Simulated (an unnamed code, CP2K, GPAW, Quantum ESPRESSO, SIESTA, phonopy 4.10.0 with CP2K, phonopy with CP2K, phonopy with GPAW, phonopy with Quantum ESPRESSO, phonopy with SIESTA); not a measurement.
# SnS (F-43m): zone-centre modes from displaced atoms, part 3 of 3

Is this structure of SnS (F-43m) stable at the zone centre, and do the programs agree?

Quantum ESPRESSO 7.5; DFT LDA, plane waves, GBRV ultrasoft pseudopotentials (first level; the others are named where they enter).

So far, highest optical zone-centre mode (no LO-TO term) (cm⁻¹): step 5 (force constants by phonopy, Quantum ESPRESSO LDA (own cell)) 166; step 8 (force constants by phonopy, GPAW LDA (own cell)) 161; step 12 (force constants by phonopy, SIESTA LDA TZP (own cell)) 175.

## 14. Displaced cells, CP2K LDA DZVP-MOLOPT-SR-GTH

Gaussian orbitals (DZVP-MOLOPT-SR-GTH) carry the states and a plane-wave grid the density; both limit the forces.

This step: DFT LDA, Gaussian and plane waves, DZVP-MOLOPT-SR-GTH basis, GTH pseudopotentials (CP2K 2026.2).

The input, forces.py:

```python
import os
import numpy as np
from ase.io import read, write
from ase.units import Rydberg
from ase.calculators.cp2k import CP2K
from glob import glob

INP = '''&FORCE_EVAL
 &DFT
  &XC
   &XC_FUNCTIONAL PADE
   &END
  &END
  &MGRID
   REL_CUTOFF 60
  &END
  &QS
   EPS_DEFAULT 1E-12
  &END
  &KPOINTS
   SCHEME MONKHORST-PACK 8 8 8
   GAMMA_CENTERED T
  &END
  &SCF
   EPS_SCF 2E-8
   SCF_GUESS ATOMIC
   ADDED_MOS 8
   &DIAGONALIZATION
   &END
   &MIXING
    METHOD BROYDEN_MIXING
    ALPHA 0.2
    NBUFFER 10
   &END
   &SMEAR
    METHOD FERMI_DIRAC
    ELECTRONIC_TEMPERATURE 1160
   &END
  &END
 &END
&END'''

def calculator(label):
    return CP2K(command='mpirun -n 4 cp2k.psmp -s', label=label, xc=None, basis_set='DZVP-MOLOPT-SR-GTH', basis_set_file='BASIS_MOLOPT',
                potential_file='GTH_POTENTIALS', pseudo_potential='GTH-PADE', cutoff=800 * Rydberg, max_scf=200,
                stress_tensor=False, print_level='MEDIUM', inp=INP)

forces = []
for name in sorted(glob('POSCAR-*')):
    atoms = read(name, format='vasp')
    atoms.calc = calculator(name.replace('POSCAR', 'disp'))
    forces.append(atoms.get_forces())
    print(name, 'energy', round(atoms.get_potential_energy(), 6), 'eV  largest force', round(float(abs(forces[-1]).max()), 5), 'eV/A', flush=True)
    atoms.calc.close()
np.save('forces.npy', np.array(forces))
```

The input, POSCAR:

```
Sn S 
 1.0000000000000000
    -3.1544192999999989    0.0000000000000000    3.1544192999999989
     0.0000000000000000    3.1544192999999954    3.1544192999999985
    -3.1544192999999989    3.1544192999999958    0.0000000000000000
 Sn  S  
   1   1
Direct
 -0.0000000000000000  0.0000000000000000  0.0000000000000000
  0.7500000000000002  0.7500000000000000  0.7499999999999999
```

The input, displace.py:

```python
import phonopy
from phonopy.interface.calculator import read_crystal_structure, write_supercells_with_displacements

cell, info = read_crystal_structure('POSCAR', interface_mode='vasp')
ph = phonopy.Phonopy(cell, supercell_matrix=[1, 1, 1], primitive_matrix='P')
ph.generate_displacements(distance=0.02)
write_supercells_with_displacements('vasp', ph.supercell, ph.supercells_with_displacements)
ph.save('phonopy_disp.yaml')
print(len(ph.supercells_with_displacements), 'displaced supercells of', len(ph.supercell), 'atoms')
```

The run is started by

```console
$ python displace.py
$ python forces.py
```

Output:

```text
POSCAR-001 energy -375.459354 eV  largest force 0.03441 eV/A
POSCAR-002 energy -375.459354 eV  largest force 0.03441 eV/A
```

Worked out from the results:

| Quantity | Value |
| --- | --- |
| net force left over, by displaced cell | 0, 0 eV/Å |

The largest force component is 0.034 eV/Å.

## 15. Force constants by phonopy, CP2K LDA DZVP-MOLOPT-SR-GTH

The input, phonons.py:

```python
import numpy as np
import phonopy

ph = phonopy.load('phonopy_disp.yaml', produce_fc=False, is_nac=False)
f = np.load('forces.npy')
ph.forces = f - f.mean(axis=1, keepdims=True)
ph.produce_force_constants()
ph.symmetrize_force_constants()
ph.run_qpoints([[0, 0, 0]])
print('THz', np.round(ph.qpoints.frequencies[0], 3))
ph.set_irreps([0, 0, 0], degeneracy_tolerance=0.05)
ph.show_irreps()
```

The run is started by

```console
$ python phonons.py
```

Output:

```text
THz [-0.    -0.     0.     4.853  4.853  4.853]

-------------------------------
  Irreducible representations
-------------------------------
q-point: [0. 0. 0.]
Point group: -43m
Point group at q-point: -43m

Original rotation matrices:

     1         2         3         4         5         6
 --------  --------  --------  --------  --------  --------
  1  0  0  -1 -1 -1   0  1  0   0  0  1   0  0  1   1  0  0
  0  1  0   0  0  1   1  0  0  -1 -1 -1  -1 -1 -1   0  1  0
  0  0  1   1  0  0  -1 -1 -1   0  1  0   1  0  0  -1 -1 -1

     7         8         9        10        11        12
 --------  --------  --------  --------  --------  --------
[...]
13        14        15        16        17        18
 --------  --------  --------  --------  --------  --------
[...]
19        20        21        22        23        24
[...]
Transformation matrix:

-0.500  0.000 -0.500
 0.000  0.500  0.500
 0.500  0.500  0.000

Rotation matrices after transformation matrix:

     E        S4        C2        S4        C2        sgd
[...]
C2        sgd       C3        sgd       C3        S4
[...]
C3        sgd       C3        S4        C3        S4
 --------  --------  --------  --------  --------  --------
[...]
C3        sgd       C3        sgd       C3        S4
 --------  --------  --------  --------  --------  --------
[...]
0  0  1   0  0 -1   0  0 -1   0  0  1   0  0 -1   0  0  1
 -1  0  0   0 -1  0   1  0  0   0  1  0  -1  0  0   0 -1  0

Character table:

  1 (  -0.000): T2
    ( 3,   0.0) ( 1, 180.0) ( 1, 180.0) ( 1, 180.0) ( 1, 180.0) ( 1,   0.0)
    ( 1, 180.0) ( 1,   0.0) ( 0,   0.0) ( 1,   0.0) ( 0,   0.0) ( 1, 180.0)
    ( 0,   0.0) ( 1,   0.0) ( 0,   0.0) ( 1, 180.0) ( 0,   0.0) ( 1, 180.0)
[...]
4 (   4.853): T2
[...]
( 0,   0.0) ( 1,   0.0) ( 0,   0.0) ( 1, 180.0) ( 0,   0.0) ( 1, 180.0)
    ( 0,   0.0) ( 1,   0.0) ( 0,   0.0) ( 1,   0.0) ( 0,   0.0) ( 1, 180.0)
```

Numbers from this step:

```yaml
highest_optical_zone_centre_mode_no_lo_to_term: 161.9 cm⁻¹
lowest_optical_zone_centre_mode: 161.9 cm⁻¹
```

No LO-TO term; unit eigenvectors of the mass-weighted matrix. The modes at Γ (shares of kinetic energy by element, %):

```csv
mode,frequency (cm⁻¹),symmetry,Sn %,S %
1,0.0,T2,79,21
2,0.0,T2,79,21
3,0.0,T2,79,21
4,161.9,T2,21,79
5,161.9,T2,21,79
6,161.9,T2,21,79
```

The highest optical mode goes from 166 cm⁻¹ in the first level to 162 cm⁻¹ in the same cell.

## 16. Side by side: Quantum ESPRESSO LDA GBRV ultrasoft 40 (own cell) and CP2K LDA DZVP-MOLOPT-SR-GTH 800

Numbers from this step:

```yaml
root_mean_square_difference: 4.11 cm⁻¹
largest_difference: 4.11 cm⁻¹
```

Optical modes, paired by symmetry label. Frequencies side by side, by row:

```
q (reciprocal lattice)  mode  Quantum ESPRESSO LDA GBRV ultrasoft 40 (own cell) (cm⁻¹)  CP2K LDA DZVP-MOLOPT-SR-GTH 800 (cm⁻¹)
                 0 0 0     4                                                       166                                   161.9
                 0 0 0     5                                                       166                                   161.9
                 0 0 0     6                                                       166                                   161.9
```

The largest difference on the solved modes is 4.1 cm⁻¹, 2.5 % of the first level's highest frequency, on a mode that goes from 166 to 162 cm⁻¹.

## 17. The ladder

Results are set side by side.

Optical modes at the zone centre, no LO-TO term. Levels:

| level | volume (Å³/atom) | highest (cm⁻¹) | median (cm⁻¹) | lowest optical (cm⁻¹) | imaginary modes |
| --- | --- | --- | --- | --- | --- |
| Quantum ESPRESSO LDA GBRV ultrasoft 40 (own cell) | 31.39 | 166 | 166 | 166 | 0 |
| GPAW LDA 600 (own cell) | 31.77 | 160.8 | 160.8 | 160.8 | 0 |
| SIESTA LDA TZP (own cell) | 31.65 | 175 | 175 | 175 | 0 |
| CP2K LDA DZVP-MOLOPT-SR-GTH 800 | 31.39 | 161.9 | 161.9 | 161.9 | 0 |

The highest mode spans 160.8 to 175.0 cm⁻¹ over the rows.

## 18. Results

| Quantity | Value |
| --- | --- |
| space group after relaxation | F-43m |
| highest and lowest optical mode, Quantum ESPRESSO LDA GBRV ultrasoft 40 (own cell) | 166 and 166 cm⁻¹ |
| highest and lowest optical mode, GPAW LDA 600 (own cell) | 161 and 161 cm⁻¹ |
| highest and lowest optical mode, SIESTA LDA TZP (own cell) | 175 and 175 cm⁻¹ |
| highest and lowest optical mode, CP2K LDA DZVP-MOLOPT-SR-GTH 800 | 162 and 162 cm⁻¹ |
| highest optical zone-centre mode (no LO-TO term) (first level) | 166 cm⁻¹ |

With Quantum ESPRESSO LDA the optical modes of SnS at the zone centre lie at 166 cm⁻¹, so it is stable at Γ. Without the LO-TO term the highest polar mode is the transverse one. In the first level's cell, CP2K LDA DZVP-MOLOPT-SR-GTH 800 misses Quantum ESPRESSO LDA GBRV ultrasoft 40 by 2.5 % of its highest frequency (root mean square). Each in its own relaxed cell, GPAW LDA 600 misses Quantum ESPRESSO LDA GBRV ultrasoft 40 by 3.1 %, and SIESTA LDA TZP, the farthest, misses it by 5.4 % of its highest frequency (root mean square). Of the further levels GPAW LDA 600 (own cell) and CP2K LDA DZVP-MOLOPT-SR-GTH 800 stand closest, 0.63 % apart by the same measure, nearer to each other than either is to the first. No row of the table has an imaginary mode at the zone centre; other wavevectors were not solved. No LO-TO term was added to the displaced-cell results, so polar modes near Γ lack their splitting. These are harmonic frequencies at zero temperature: anharmonic shifts and linewidths and thermal expansion are left out. The unnamed code's run uses PAW files made for PBE under another functional. The structure comes from a database and need not be the phase that is stable at ambient conditions. The electrons are smeared by 0.0999611 and 0.1 eV in the forces, which acts like an electron temperature; in a metal or semimetal, modes can move by several per cent with it and with the k mesh.

[Host names and launcher messages were left out of these logs when they were recorded.]

[Logs are printed without paths, hosts, clocks, repeated set-up lines and the standing remarks that a program may print on its own settings, such as how far it seeks lower states.]

[Hosts, paths, dates, database ids (printed as entryN), source tags and the programs' standing remarks are cut or masked in the printed files.]
